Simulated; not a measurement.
## Ca3PbO (Pm-3m): vibrational entropy S against temperature, fitted and tested on a withheld row

System: Ca3PbO (Pm-3m), 3 Ca, 1 Pb and 1 O in the cell. Cell as run: a = 4.799, b = 4.799, c = 4.799 Å, angles 90.0, 90.0, 90.0°, 5 atoms. From the study “Ca3PbO (Pm-3m): from the cell to its phonons”.

Method: DFT PBEsol, scalar-relativistic, plane waves, PAW; PAW set soft_1. Settings shared by all rows: cutoff 420 eV, 8×8×8 k-mesh, 2×2×2 q-mesh, Methfessel-Paxton occupations, smearing width 0.2 eV, PAW set soft 1. Spin-orbit coupling is left out, which can matter for the heavy elements here. These are harmonic frequencies at zero temperature: anharmonic shifts, linewidths and thermal expansion are left out.

Harmonic thermodynamic functions per atom, from the density of states. Interpolated from a 2×2×2 q mesh.

Computed values, one withheld:

| temperature (K) | vibrational entropy S (J/mol-atom/K) |
| --- | --- |
| 0 | 0.00 |
| 50 | 3.72 |
| 100 | 11.28 |
| 200 | 24.02 |
| 300 | 33.05 |
| 400 | 39.83 |
| 500 | ? |
| 600 | 49.64 |
| 700 | 53.42 |
| 800 | 56.71 |
| 900 | 59.62 |
| 1000 | 62.23 |

Q: Choose a law, fit it, and give the withheld vibrational entropy S (temperature = 500 K).

**Law.** At high temperature the harmonic entropy is S = 3R [ln(T/θ₀) + 1] + b/T², with kθ₀ the geometric mean of ħω, so S − 3R ln T is a straight line in 1/T² (3R = 24.943 J/(mol K), T in K). Only rows from 300 K up are used. In symbols, S − 3R ln T = c0 + c1 (10⁴/T²), with vibrational entropy S in J/mol-atom/K.

**Fit.** Least squares on 7 rows: the means are 0.0371096 for 10⁴/T² and -109.843 for S − 3R ln T; the sums about the means are Sxx = 0.00829651 and Sxy = 0.0702543. So c1 = Sxy/Sxx = 8.4679 and c0 = -109.843 − c1 × 0.0371096 = -110.157.

| temperature (K) | 10⁴/T² | S − 3R ln T | computed | fit | computed − fit |
| --- | --- | --- | --- | --- | --- |
| 300 | 0.11111 | -109.2217 | 33.05 | 33.056 | -0.006 |
| 400 | 0.0625 | -109.6175 | 39.83 | 39.820 | 0.010 |
| 600 | 0.027778 | -109.9212 | 49.64 | 49.639 | 0.001 |
| 700 | 0.020408 | -109.9862 | 53.42 | 53.422 | -0.002 |
| 800 | 0.015625 | -110.0269 | 56.71 | 56.712 | -0.002 |
| 900 | 0.012346 | -110.0549 | 59.62 | 59.622 | -0.002 |
| 1000 | 0.01 | -110.0729 | 62.23 | 62.231 | -0.001 |

The intercept is 3R (1 − ln θ₀), so θ₀ = exp(1 − c0/3R) = 225 K, or 156 cm⁻¹.

**Prediction.** At temperature = 500 K, 10⁴/T² = 0.04, the fit gives S − 3R ln T = -109.8183, so the law predicts 45.195 J/mol-atom/K. The computed value is 45.20 J/mol-atom/K, within one unit of its last digit of the prediction. The row lies between fitted rows, so this is an interpolation.

Measured cost: 4.4 min on 4 threads of Arm Neoverse V1, shared host (DFPT phonons, PBEsol, Ca3PbO, 5 atoms, k-mesh 8×8×8, cutoff 420 eV, q-mesh 2×2×2).

[Hosts, paths, dates, database ids (printed as entryN), source tags and the programs' standing remarks are cut or masked in the printed files.]
